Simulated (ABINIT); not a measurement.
Related calculations, starting from BN (P6_3/mmc).

The structure is hexagonal, space group P6_3/mmc (No. 194). Conventional cell: a = 2.504 Å, b = 2.504 Å, c = 6.661 Å, α = 90.00°, β = 90.00°, γ = 120.00°. Nearest to B lie 3 N at 1.45 Å. Nearest to N lie 3 B at 1.45 Å. Farther neighbours and most contacts between anions are not listed.

```xyz
4
Lattice="2.5040 0.0000 0.0000 -1.2520 2.1685 0.0000 0.0000 0.0000 6.6612" Properties=species:S:1:pos:R:3 pbc="T T T"
B     0.0000    1.4457    1.6653
B     1.2520    0.7228    4.9959
N     0.0000    1.4457    4.9959
N     1.2520    0.7228    1.6653
```

The cell and positions come from the Crystallography Open Database and are kept as given unless a step says otherwise.

Binding of the lowest exciton below the direct gap on several meshes. The term is the screened Coulomb energy of one cell of the mesh. Program: ABINIT 10.8.3.

| run | mesh cell's Coulomb term (eV) | binding (eV) |
| --- | --- | --- |
| 15×15×6 | 0.2993 | 0.557 |
| 9×9×4 | 0.4816 | 0.643 |
| 6×6×2 | 0.7951 | 0.903 |

Question: Fit the values against the mesh cell's Coulomb term by a straight line and predict the withheld run, 12×12×4 (mesh cell's Coulomb term = 0.3975). How good is the prediction?

Least squares: the means are x = 0.5253 and y = 0.701 eV; Σ(x − x̄)(y − ȳ) = 0.08955 and Σ(x − x̄)² = 0.1258, so the slope is 0.712.

binding: 0.327 +0.7120 x eV, with an r.m.s. residual of 0.019 eV. It predicts 0.610 eV; the run gave 0.580 eV, a miss of −0.030 eV, 9 % of the range of the series. The form holds roughly.

With all rows in place the slope between neighbours lies between +0.238 and +0.829, so the series is no line and its intercept is not to be trusted; the two rows nearest to it give 0.485 eV.

Limits: not at the basis limit; coarse k mesh.

Wall times in the study that this comes from, which may hold more runs than are used here (ABINIT, PBE, BN, 4 atoms, cutoff 36 Ha), all on 8 MPI ranks of Arm Neoverse V2, shared host:

| run | k-mesh | bands | empty bands | screening cutoff | wall time |
| --- | --- | --- | --- | --- | --- |
| SCF | 9×9×4 | – | – | – | 6.6 s |
| states at fixed density | 6×6×2 | 98 | – | – | 24 s |
| BSE | 6×6×2 | 10 | 2 | 3 Ha | 2.5 s |
| states at fixed density | 9×9×4 | 20 | – | – | 5.3 s |
| BSE | 9×9×4 | 10 | 2 | 3 Ha | 18 s |
| states at fixed density | 12×12×4 | 20 | – | – | 7.3 s |
| BSE | 12×12×4 | 10 | 2 | 3 Ha | 73 s |
| states at fixed density | 15×15×6 | 20 | – | – | 12 s |
| BSE | 15×15×6 | 10 | 2 | 3 Ha | 11 min |

Each time is that of one step. Some steps read the files of earlier runs, which need not all be listed here.

[Paths, hosts, dates, memory and timing lines, banners, echoed tables and standing remarks are left out of the program output.]

[Logs are printed without paths, hosts, clocks, repeated set-up lines and the standing remarks that a program may print on its own settings, such as how far it seeks lower states.]

[Runs of the session that timed out or met a known fault of the program may be left out.]

[Hosts, paths, dates, database ids (printed as entryN), source tags and the programs' standing remarks are cut or masked in the printed files.]

[G0W0 gaps are taken among the corrected bands and points alone; a level outside them can change the order at an edge.]

[Where the unnamed code stands beside ABINIT at settings called matched, ABINIT's density can come from a denser mesh and the files from another edition; pairs whose starting gaps differed by over 0.03 eV were left out, so agreement reads better than it is.]
